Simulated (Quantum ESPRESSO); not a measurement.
# Angle-resolved view of monolayer GeS, strain -4 %, part 4 of 7

Wanted: the bands by layer, the work function or ionisation potential, and valence spectra of monolayer GeS, strain -4 %.

Quantum ESPRESSO 7.5; DFT, PBEsol, plane waves, ultrasoft GBRV pseudopotentials, scalar-relativistic.

So far, gap on the k-mesh (eV): step 3 (relaxing the atoms) 1.11; step 4 (self-consistent run) 1.01.

## 6. Projected DOS and spectra

projwfc.x splits the states by atom and shell, which the spectra need, since each shell has its own cross section.

Contents of projwfc.in:

```
&projwfc
  prefix = 'pes'
  outdir = './tmp'
  filpdos = 'pes'
  ngauss = 0
  degauss = 0.00882
  DeltaE = 0.05
  Emin = -30.11
  Emax = 11.89
/
```

The run is started by

```console
> OMP_NUM_THREADS=1 mpirun -n 4 projwfc.x -in projwfc.in > projwfc.out
```

What it wrote:

```text
[banner, memory and clock lines left out]
Program PROJWFC v.7.5 starts

          URL

     ./tmp/pes.save/

     IMPORTANT: XC functional enforced from input :
     Exchange-correlation= PBESOL
                           (   1   4  10   8   0   0   0)
     Any further DFT definition will be discarded
     Please, verify this is what you really want

     negative rho (up, down):  5.809E-05 0.000E+00

     Gaussian broadening (read from input): ngauss,degauss=   0    0.008820

     Calling projwave ....
     one sub-group per band group will be used

     linear algebra parallelized on   4 procs

  Problem Sizes
  natomwfc =           26
  nx       =           13
  nbnd     =           28
  nkstot   =           20
  npwx     =         1878
  nkb      =           72

     Atomic states used for projection
     (read from pseudopotential files):

     state #   1: atom   1 (Ge ), wfc  1 (l=2 m= 1)
     state #   2: atom   1 (Ge ), wfc  1 (l=2 m= 2)
     state #   3: atom   1 (Ge ), wfc  1 (l=2 m= 3)
     state #   4: atom   1 (Ge ), wfc  1 (l=2 m= 4)
     state #   5: atom   1 (Ge ), wfc  1 (l=2 m= 5)
     state #   6: atom   1 (Ge ), wfc  2 (l=0 m= 1)
     state #   7: atom   1 (Ge ), wfc  3 (l=1 m= 1)
     state #   8: atom   1 (Ge ), wfc  3 (l=1 m= 2)
     state #   9: atom   1 (Ge ), wfc  3 (l=1 m= 3)
     state #  10: atom   2 (S  ), wfc  1 (l=0 m= 1)
     state #  11: atom   2 (S  ), wfc  2 (l=1 m= 1)
     state #  12: atom   2 (S  ), wfc  2 (l=1 m= 2)
     state #  13: atom   2 (S  ), wfc  2 (l=1 m= 3)
     state #  14: atom   3 (S  ), wfc  1 (l=0 m= 1)
     state #  15: atom   3 (S  ), wfc  2 (l=1 m= 1)
     state #  16: atom   3 (S  ), wfc  2 (l=1 m= 2)
     state #  17: atom   3 (S  ), wfc  2 (l=1 m= 3)
     state #  18: atom   4 (Ge ), wfc  1 (l=2 m= 1)
     state #  19: atom   4 (Ge ), wfc  1 (l=2 m= 2)
     state #  20: atom   4 (Ge ), wfc  1 (l=2 m= 3)
     state #  21: atom   4 (Ge ), wfc  1 (l=2 m= 4)
     state #  22: atom   4 (Ge ), wfc  1 (l=2 m= 5)
     state #  23: atom   4 (Ge ), wfc  2 (l=0 m= 1)
     state #  24: atom   4 (Ge ), wfc  3 (l=1 m= 1)
     state #  25: atom   4 (Ge ), wfc  3 (l=1 m= 2)
     state #  26: atom   4 (Ge ), wfc  3 (l=1 m= 3)

 k =   0.0000000000  0.0000000000  0.0000000000
==== e(   1) =   -25.09474 eV ====
     psi = 0.234*[#   1]+0.234*[#  18]+0.171*[#   4]+0.171*[#  21]+0.094*[#   3]
          +0.094*[#  20]
    |psi|^2 = 1.000
==== e(   2) =   -25.08299 eV ====
     psi = 0.260*[#   4]+0.260*[#  21]+0.167*[#   1]+0.167*[#  18]+0.073*[#   3]
          +0.073*[#  20]
    |psi|^2 = 1.000
==== e(   3) =   -25.07805 eV ====
     psi = 0.420*[#   5]+0.420*[#  22]+0.079*[#   2]+0.079*[#  19]
    |psi|^2 = 1.000
==== e(   4) =   -25.07465 eV ====
     psi = 0.383*[#   5]+0.383*[#  22]+0.117*[#   2]+0.117*[#  19]
    |psi|^2 = 1.000
==== e(   5) =   -25.05627 eV ====
     psi = 0.271*[#   4]+0.271*[#  21]+0.226*[#   1]+0.226*[#  18]+0.003*[#   3]
          +0.003*[#  20]
    |psi|^2 = 1.000
==== e(   6) =   -25.04478 eV ====
     psi = 0.305*[#   1]+0.305*[#  18]+0.194*[#   4]+0.194*[#  21]
    |psi|^2 = 1.000
==== e(   7) =   -25.03685 eV ====
     psi = 0.383*[#   2]+0.383*[#  19]+0.117*[#   5]+0.117*[#  22]
    |psi|^2 = 1.000
==== e(   8) =   -25.03055 eV ====
     psi = 0.421*[#   2]+0.421*[#  19]+0.079*[#   5]+0.079*[#  22]
    |psi|^2 = 1.000
==== e(   9) =   -25.02687 eV ====
     psi = 0.403*[#   3]+0.403*[#  20]+0.058*[#   4]+0.058*[#  21]+0.038*[#   1]
          +0.038*[#  18]
    |psi|^2 = 1.000
==== e(  10) =   -25.01751 eV ====
     psi = 0.427*[#   3]+0.427*[#  20]+0.046*[#   4]+0.046*[#  21]+0.027*[#   1]
          +0.027*[#  18]
    |psi|^2 = 1.000
==== e(  11) =   -15.66571 eV ====
     psi = 0.300*[#  10]+0.300*[#  14]+0.150*[#   6]+0.150*[#  23]+0.038*[#   7]
          +0.038*[#  24]+0.007*[#  11]+0.007*[#  15]+0.003*[#   9]+0.003*[#  26]
          +0.001*[#  13]+0.001*[#  17]
    |psi|^2 = 0.999
==== e(  12) =   -13.68274 eV ====
     psi = 0.390*[#  10]+0.390*[#  14]+0.060*[#   6]+0.060*[#  23]+0.026*[#   7]
          +0.026*[#  24]+0.014*[#   9]+0.014*[#  26]+0.005*[#  11]+0.005*[#  15]
          +0.003*[#  13]+0.003*[#  17]+0.001*[#   1]+0.001*[#  18]
    |psi|^2 = 0.998
==== e(  13) =    -8.29239 eV ====
     psi = 0.311*[#   6]+0.311*[#  23]+0.072*[#  11]+0.072*[#  15]+0.064*[#  10]
          +0.064*[#  14]+0.048*[#  13]+0.048*[#  17]+0.001*[#   7]+0.001*[#  24]

    |psi|^2 = 0.994
==== e(  14) =    -5.93624 eV ====
     psi = 0.281*[#  11]+0.281*[#  15]+0.095*[#   7]+0.095*[#  24]+0.078*[#  10]
          +0.078*[#  14]+0.021*[#   6]+0.021*[#  23]+0.017*[#   9]+0.017*[#  26]
          +0.002*[#  13]+0.002*[#  17]
    |psi|^2 = 0.988
==== e(  15) =    -5.24345 eV ====
     psi = 0.267*[#   6]+0.267*[#  23]+0.079*[#  10]+0.079*[#  14]+0.078*[#  13]
          +0.078*[#  17]+0.059*[#   7]+0.059*[#  24]+0.012*[#  11]+0.012*[#  15]
          +0.001*[#   9]+0.001*[#  26]
    |psi|^2 = 0.993
==== e(  16) =    -5.09184 eV ====
     psi = 0.286*[#  13]+0.286*[#  17]+0.144*[#   9]+0.144*[#  26]+0.038*[#  11]
          +0.038*[#  15]+0.014*[#   6]+0.014*[#   7]+0.014*[#  23]+0.014*[#  24]

    |psi|^2 = 0.992
[...]
psi = 0.364*[#  12]+0.364*[#  16]+0.132*[#   8]+0.132*[#  25]
[...]
psi = 0.303*[#  13]+0.303*[#  17]+0.111*[#   9]+0.111*[#  26]+0.050*[#   6]
          +0.050*[#  23]+0.019*[#   7]+0.019*[#  24]+0.014*[#  11]+0.014*[#  15]

[...]
psi = 0.412*[#  12]+0.412*[#  16]+0.085*[#   8]+0.085*[#  25]
[...]
psi = 0.378*[#  11]+0.378*[#  15]+0.085*[#   6]+0.085*[#  23]+0.018*[#   9]
          +0.018*[#  26]+0.009*[#   7]+0.009*[#  24]+0.002*[#  10]+0.002*[#  13]
          +0.002*[#  14]+0.002*[#  17]
[...]
psi = 0.435*[#   7]+0.435*[#  24]+0.027*[#  10]+0.027*[#  14]+0.008*[#   9]
          +0.008*[#  26]+0.006*[#   6]+0.005*[#  13]+0.005*[#  17]+0.006*[#  23]
          +0.002*[#  11]+0.002*[#  15]
[...]
psi = 0.138*[#   9]+0.138*[#  26]+0.065*[#  13]+0.065*[#  17]+0.011*[#   6]
          +0.011*[#  23]+0.007*[#  10]+0.007*[#  14]+0.001*[#  11]+0.001*[#  15]

[...]
psi = 0.054*[#   7]+0.054*[#  24]+0.052*[#   9]+0.052*[#  26]+0.022*[#  13]
          +0.022*[#  17]+0.015*[#  11]+0.015*[#  15]+0.013*[#  10]+0.013*[#  14]
          +0.003*[#   6]+0.003*[#  23]
[...]
+0.009*[#  24]+0.007*[#  11]+0.007*[#  15]+0.005*[#   6]+0.005*[#  23]
          +0.004*[#  10]+0.004*[#  14]
[...]
psi = 0.001*[#   7]+0.001*[#  24]
[...]
+0.006*[#  14]
[...]
+0.002*[#  20]
[...]
+0.003*[#  26]+0.002*[#   6]+0.002*[#  23]
[...]
k =   0.0000000000 -0.4240522424  0.0000000000
[...]
psi = 0.424*[#  12]+0.424*[#  16]+0.070*[#   8]+0.070*[#  25]
[...]
psi = 0.424*[#  12]+0.424*[#  16]+0.070*[#   8]+0.070*[#  25]
[...]
psi = 0.399*[#   8]+0.399*[#  25]+0.070*[#  12]+0.070*[#  16]
[...]
psi = 0.399*[#   8]+0.399*[#  25]+0.070*[#  12]+0.070*[#  16]
[...]
k =   0.1250000000  0.0000000000  0.0000000000
[...]
+0.097*[#  20]+0.020*[#   5]+0.020*[#  22]
[...]
psi = 0.300*[#   1]+0.300*[#  18]+0.199*[#   4]+0.199*[#  21]
[...]
psi = 0.423*[#   2]+0.423*[#  19]+0.076*[#   5]+0.076*[#  22]
[...]
+0.030*[#  18]+0.001*[#   5]+0.001*[#  22]
[...]
+0.002*[#  16]+0.001*[#   1]+0.001*[#  18]
[...]
+0.007*[#   9]+0.007*[#  26]+0.005*[#   8]+0.005*[#  25]
[...]
+0.019*[#  10]+0.019*[#  14]+0.009*[#   9]+0.009*[#  26]
[...]
+0.011*[#   7]+0.011*[#  24]+0.007*[#  10]+0.007*[#  14]
[...]
+0.004*[#  12]+0.004*[#  16]+0.003*[#   6]+0.003*[#  23]
[...]
+0.002*[#  11]+0.002*[#  15]+0.002*[#  12]+0.002*[#  16]
[...]
psi = 0.001*[#   8]+0.001*[#  25]+0.001*[#   7]+0.001*[#  24]
[...]
+0.004*[#  13]+0.004*[#  17]+0.002*[#   6]+0.002*[#  23]
[...]
k =   0.1250000000  0.1413507475  0.0000000000
[...]
+0.096*[#  20]+0.024*[#   5]+0.024*[#  22]
[...]
+0.003*[#  20]+0.002*[#   2]+0.002*[#  19]
[...]
+0.003*[#  18]+0.002*[#   3]+0.002*[#  20]
[...]
+0.003*[#  18]+0.002*[#   3]+0.002*[#  20]
[...]
+0.038*[#  18]+0.003*[#   2]+0.003*[#  19]
[...]
+0.007*[#   9]+0.007*[#  26]+0.004*[#   7]+0.004*[#  24]
[...]
+0.017*[#   7]+0.017*[#  24]+0.013*[#  12]+0.013*[#  16]
[...]
+0.014*[#  10]+0.014*[#  14]+0.001*[#   7]+0.001*[#  24]
[...]
+0.004*[#  10]+0.004*[#  14]+0.004*[#   8]+0.004*[#  25]
[...]
k =   0.1250000000  0.2827014950  0.0000000000
[...]
+0.005*[#  19]+0.003*[#   3]+0.003*[#  20]
[...]
+0.004*[#  19]+0.002*[#   3]+0.002*[#  20]
[...]
+0.008*[#  18]+0.006*[#   3]+0.006*[#  20]
[...]
+0.008*[#  18]+0.005*[#   3]+0.005*[#  20]
[...]
+0.036*[#  18]+0.008*[#   2]+0.008*[#  19]
[...]
+0.005*[#   8]+0.005*[#  25]+0.001*[#  11]+0.001*[#  15]
[...]
+0.018*[#   6]+0.018*[#  23]+0.012*[#  10]+0.012*[#  14]
[...]
+0.009*[#   6]+0.009*[#  23]+0.003*[#  11]+0.003*[#  15]
[...]
+0.005*[#   6]+0.005*[#  23]+0.002*[#   7]+0.002*[#  24]
[...]
k =   0.1250000000 -0.4240522424  0.0000000000
[...]
k =   0.2500000000  0.0000000000  0.0000000000
[...]
k =   0.2500000000  0.1413507475  0.0000000000
[...]
k =   0.2500000000  0.2827014950  0.0000000000
[...]
k =   0.2500000000 -0.4240522424  0.0000000000
[...]
k =   0.3750000000  0.0000000000  0.0000000000
[...]
+0.006*[#   7]+0.006*[#  24]
[...]
psi = 0.003*[#   8]+0.003*[#  25]+0.002*[#  11]+0.002*[#  15]
[...]
k =   0.3750000000  0.1413507475  0.0000000000
[...]
+0.001*[#  11]+0.001*[#  15]
[...]
k =   0.3750000000  0.2827014950  0.0000000000
[...]
+0.043*[#  19]+0.010*[#   3]+0.010*[#  20]
[...]
+0.041*[#  18]+0.011*[#   2]+0.011*[#  19]
[...]
k =   0.3750000000 -0.4240522424  0.0000000000
[...]
+0.038*[#  18]+0.015*[#   2]+0.015*[#  19]
[...]
+0.038*[#  18]+0.015*[#   2]+0.015*[#  19]
[...]
+0.001*[#  16]
[...]
+0.001*[#  16]
[...]
+0.001*[#  15]
[...]
+0.001*[#  15]
[...]
+0.003*[#  23]
[...]
+0.003*[#  23]
[...]
+0.009*[#   6]+0.009*[#  23]+0.002*[#   7]+0.002*[#  24]
[...]
+0.009*[#   6]+0.009*[#  23]+0.002*[#   7]+0.002*[#  24]
[...]
k =  -0.5000000000  0.0000000000  0.0000000000
[...]
+0.011*[#  20]+0.001*[#   2]+0.001*[#  19]
[...]
+0.011*[#  20]+0.001*[#   2]+0.001*[#  19]
[...]
+0.050*[#  18]+0.001*[#   5]+0.001*[#  22]
[...]
+0.050*[#  18]+0.001*[#   5]+0.001*[#  22]
[...]
+0.003*[#  11]+0.003*[#  15]
[...]
+0.003*[#  11]+0.003*[#  15]
[...]
+0.003*[#   8]+0.003*[#  25]+0.003*[#  13]+0.003*[#  17]
[...]
+0.003*[#   8]+0.003*[#  25]+0.003*[#  13]+0.003*[#  17]
[...]
+0.008*[#   9]+0.008*[#  26]+0.005*[#  10]+0.005*[#  14]
[...]
+0.008*[#   9]+0.008*[#  26]+0.005*[#  10]+0.005*[#  14]
[...]
==== e(  17) =    -3.36043 eV ====
     psi = 0.277*[#  13]+0.277*[#  17]+0.141*[#  11]+0.141*[#  15]+0.040*[#   9]
[...]
+0.008*[#  12]+0.008*[#  16]+0.005*[#   8]+0.005*[#  25]
    |psi|^2 = 0.988
==== e(  18) =    -3.36043 eV ====
     psi = 0.277*[#  13]+0.277*[#  17]+0.141*[#  11]+0.141*[#  15]+0.040*[#   9]
[...]
+0.008*[#  12]+0.008*[#  16]+0.005*[#   8]+0.005*[#  25]
    |psi|^2 = 0.988
==== e(  19) =    -1.81901 eV ====
     psi = 0.150*[#   6]+0.150*[#  23]+0.113*[#  12]+0.113*[#  16]+0.090*[#   7]
          +0.090*[#  24]+0.059*[#   9]+0.059*[#  26]+0.029*[#   8]+0.029*[#  25]
          +0.025*[#  11]+0.025*[#  15]+0.013*[#  10]+0.013*[#  14]+0.007*[#  13]
          +0.007*[#  17]
    |psi|^2 = 0.972
==== e(  20) =    -1.81901 eV ====
     psi = 0.150*[#   6]+0.150*[#  23]+0.113*[#  12]+0.113*[#  16]+0.090*[#   7]
          +0.090*[#  24]+0.059*[#   9]+0.059*[#  26]+0.029*[#   8]+0.029*[#  25]
          +0.025*[#  11]+0.025*[#  15]+0.013*[#  10]+0.013*[#  14]+0.007*[#  13]
          +0.007*[#  17]
    |psi|^2 = 0.972
==== e(  21) =     0.76082 eV ====
     psi = 0.284*[#   8]+0.284*[#  25]+0.071*[#  10]+0.071*[#  14]+0.050*[#  12]
          +0.050*[#  16]+0.041*[#  13]+0.041*[#  17]+0.016*[#   6]+0.016*[#  23]
          +0.013*[#   9]+0.013*[#  26]
    |psi|^2 = 0.952
==== e(  22) =     0.76082 eV ====
     psi = 0.284*[#   8]+0.284*[#  25]+0.071*[#  10]+0.071*[#  14]+0.050*[#  12]
          +0.050*[#  16]+0.041*[#  13]+0.041*[#  17]+0.016*[#   6]+0.016*[#  23]
          +0.013*[#   9]+0.013*[#  26]
    |psi|^2 = 0.952
==== e(  23) =     1.42028 eV ====
     psi = 0.327*[#   9]+0.327*[#  26]+0.083*[#  12]+0.083*[#  16]+0.020*[#  13]
          +0.020*[#  17]+0.017*[#   6]+0.017*[#  23]+0.003*[#   7]+0.003*[#  24]
          +0.002*[#  11]+0.002*[#  15]
    |psi|^2 = 0.904
==== e(  24) =     1.42028 eV ====
     psi = 0.327*[#   9]+0.327*[#  26]+0.083*[#  12]+0.083*[#  16]+0.020*[#  13]
          +0.020*[#  17]+0.017*[#   6]+0.017*[#  23]+0.003*[#   7]+0.003*[#  24]
          +0.002*[#  11]+0.002*[#  15]
    |psi|^2 = 0.904
```

Elapsed: 1.2 s, on 4 MPI ranks of Arm Neoverse V1, shared host.

Numbers from this step:

* gap from the DOS mesh: 1.01 eV
* share of occupied states in no projected shell: 0.0043 of the occupied states in the window

The DOS has structure finer than the step of the table below, so its rows give means over 1 eV, whole bins alone (the curve runs from -24.8 to 4.77 eV). Peaks (eV: height): total -24.4: 83.7; S 3p -4.5: 2.1, -4.0: 2.44, -3.1: 2.47, -2.7: 2.66; Ge 4p 2.1: 2.31, 2.5: 1.91, 3.3: 3.42, 4.3: 2.73; Ge 4s -8.5: 2.29, -7.6: 1.17, -1.4: 0.606, -0.7: 0.695; S 3s -14.3: 0.982, -13.7: 1.17, -13.0: 3.1, -7.6: 0.421.

DOS against E, zero at the valence-band maximum; means over each step; values in states/eV/cell:

```
E (eV)    total     S 3p   Ge 4p   Ge 4s     S 3s    Ge 3d
   -24     13.6  0.00468  8.6e-4  6.7e-5  0.00357     13.6
   -23        0        0       0       0        0        0
   -22        0        0       0       0        0        0
   -21        0        0       0       0        0        0
   -20        0        0       0       0        0        0
   -19        0        0       0       0        0        0
   -18        0        0       0       0        0        0
   -17        0        0       0       0        0        0
   -16        0        0       0       0        0        0
   -15    0.456   0.0139  0.0650   0.111    0.265   1.0e-4
   -14     1.13   0.0428   0.225   0.166    0.693  0.00105
   -13     2.41   0.0338   0.374   0.141     1.85  0.00531
   -12  0.00330   1.4e-5  5.5e-4  4.5e-5  0.00267        0
   -11        0        0       0       0        0        0
   -10        0        0       0       0        0        0
    -9     1.09    0.386  0.0364   0.612   0.0530   3.1e-4
    -8     2.09    0.684  0.0919    1.10    0.205   7.1e-4
    -7    0.382    0.127  0.0132   0.163   0.0774   1.8e-4
    -6    0.680    0.308   0.145   0.143   0.0795   2.5e-4
    -5     1.65    0.916   0.506   0.155   0.0542   8.4e-4
    -4     2.71     1.73   0.785   0.111   0.0471  0.00169
    -3     2.66     1.98   0.549  0.0578   0.0460  0.00174
    -2     2.02     1.23   0.466   0.282   0.0161   8.1e-4
    -1     2.29     1.13   0.586   0.496   0.0383   5.5e-4
     0    0.427    0.235  0.0805  0.0955  0.00744   1.4e-4
     1    0.567   0.0574   0.421  0.0151   0.0456        0
     2     2.18    0.359    1.44  0.0680    0.166   2.6e-4
     3     3.23    0.646    1.96  0.0878    0.143   3.6e-4
     4     2.91    0.699    1.50  0.0649   0.0710   2.9e-4
```

Sums over each group's atoms; a table of it gives point samples, which can step over narrow peaks. DOS of the group against E, zero at the valence-band maximum; 7 of 10 lines; values in states/eV:

| E (eV) | layer 1: S 3p | layer 2: S 3p | layer 1: Ge 4p | layer 2: Ge 4p | layer 1: Ge 4s | layer 2: Ge 4s | layer 1: S 3s |
| --- | --- | --- | --- | --- | --- | --- | --- |
| -16 | 0 | 0 | 0 | 0 | 0 | 0 | 0 |
| -15 | 0.00802 | 0.00802 | 0.0374 | 0.0374 | 0.0834 | 0.0834 | 0.183 |
| -14 | 0.0163 | 0.0163 | 0.0852 | 0.0852 | 0.0607 | 0.0607 | 0.262 |
| -13 | 0.0263 | 0.0263 | 0.269 | 0.269 | 0.121 | 0.121 | 1.48 |
| -12 | 0 | 0 | 0 | 0 | 0 | 0 | 0 |
| -11 | 0 | 0 | 0 | 0 | 0 | 0 | 0 |
| -10 | 0 | 0 | 0 | 0 | 0 | 0 | 0 |
| -9 | 0.100 | 0.100 | 0.00724 | 0.00724 | 0.155 | 0.155 | 0.00689 |
| -8 | 0.179 | 0.179 | 0.0328 | 0.0328 | 0.321 | 0.321 | 0.0463 |
| -7 | 0.00213 | 0.00213 | 1.4e-4 | 1.4e-4 | 0.00277 | 0.00277 | 0.00147 |
| -6 | 0.0443 | 0.0443 | 0.0209 | 0.0209 | 0.0212 | 0.0212 | 0.0120 |
| -5 | 0.400 | 0.400 | 0.219 | 0.219 | 0.0323 | 0.0323 | 0.0116 |
| -4 | 1.06 | 1.06 | 0.478 | 0.478 | 0.0680 | 0.0680 | 0.0290 |
| -3 | 0.864 | 0.864 | 0.264 | 0.264 | 0.0451 | 0.0451 | 0.0252 |
| -2 | 0.673 | 0.673 | 0.289 | 0.289 | 0.185 | 0.185 | 0.00451 |
| -1 | 0.472 | 0.472 | 0.229 | 0.229 | 0.210 | 0.210 | 0.0150 |
| 0 | 0.0918 | 0.0918 | 0.0221 | 0.0221 | 0.0379 | 0.0379 | 0.00351 |
| 1 | 0.0158 | 0.0158 | 0.165 | 0.165 | 0.00423 | 0.00423 | 0.0235 |
| 2 | 0.224 | 0.224 | 0.932 | 0.932 | 0.0508 | 0.0508 | 0.103 |
| 3 | 0.242 | 0.242 | 0.720 | 0.720 | 0.0256 | 0.0256 | 0.0586 |
| 4 | 0.187 | 0.187 | 0.419 | 0.419 | 0.0155 | 0.0155 | 0.0165 |

Simulated valence spectra by photon energy, shown to 13 eV, since a deeper line would dwarf them at some energies; the 100 % can be that line's tail at the edge; this run's widths, added to any smearing of the DOS itself: Gaussian 0.45 eV, Lorentzian 0.2 eV plus 0.05 an eV of depth. Table of intensity by binding energy, zero at the valence-band maximum; values in % of the maximum within 13 eV:

| binding energy (eV) | 21.2 eV | 40.8 eV | 1486.7 eV | 5950 eV | 8047.8 eV |
| --- | --- | --- | --- | --- | --- |
| -1.0 | 2.26 | 3.04 | 3.00 | 1.99 | 1.82 |
| -0.5 | 4.30 | 5.38 | 4.85 | 3.70 | 3.45 |
| 0.0 | 15.2 | 18.0 | 14.9 | 13.4 | 12.7 |
| 0.5 | 50.8 | 57.6 | 46.2 | 42.8 | 40.7 |
| 1.0 | 63.4 | 71.9 | 59.5 | 56.2 | 53.4 |
| 1.5 | 62.0 | 69.1 | 57.1 | 53.1 | 50.3 |
| 2.0 | 70.0 | 73.8 | 52.5 | 41.7 | 38.5 |
| 2.5 | 92.9 | 93.6 | 54.2 | 31.0 | 26.6 |
| 3.0 | 97.3 | 97.1 | 56.2 | 30.5 | 25.6 |
| 3.5 | 84.3 | 83.7 | 50.9 | 28.8 | 24.2 |
| 4.0 | 93.1 | 92.9 | 59.1 | 35.9 | 30.8 |
| 4.5 | 80.4 | 82.1 | 55.9 | 38.0 | 33.6 |
| 5.0 | 52.7 | 55.9 | 40.4 | 29.2 | 26.2 |
| 5.5 | 37.4 | 42.5 | 32.9 | 25.5 | 23.2 |
| 6.0 | 20.8 | 29.3 | 26.3 | 24.4 | 23.0 |
| 6.5 | 13.9 | 26.8 | 27.7 | 29.7 | 28.8 |
| 7.0 | 11.5 | 24.7 | 27.2 | 30.9 | 30.2 |
| 7.5 | 19.2 | 43.0 | 48.9 | 59.6 | 58.9 |
| 8.0 | 25.6 | 56.4 | 66.6 | 85.1 | 84.8 |
| 8.5 | 29.3 | 62.4 | 74.8 | 97.8 | 97.8 |
| 9.0 | 16.2 | 34.9 | 42.1 | 53.3 | 53.2 |
| 9.5 | 5.77 | 14.3 | 17.8 | 19.7 | 19.4 |
| 10.0 | 2.78 | 9.14 | 11.7 | 11.0 | 10.5 |
| 10.5 | 1.75 | 8.31 | 10.7 | 9.05 | 8.48 |
| 11.0 | 1.24 | 9.47 | 12.0 | 9.78 | 9.01 |
| 11.5 | - | 13.3 | 16.2 | 13.5 | 12.4 |
| 12.0 | - | 24.5 | 28.3 | 25.2 | 22.9 |
| 12.5 | - | 58.0 | 64.0 | 60.2 | 54.9 |

(Continued in part 5 of 7.)

[Logs are printed without paths, hosts, clocks, repeated set-up lines and the standing remarks that a program may print on its own settings, such as how far it seeks lower states.]

[Hosts, paths, dates, database ids (printed as entryN), source tags and the programs' standing remarks are cut or masked in the printed files.]

[Maps of the electrostatic potential energy from the unnamed code leave out the sawtooth potential of an applied field or a dipole correction, so their vacuum need not be flat; work functions include it.]
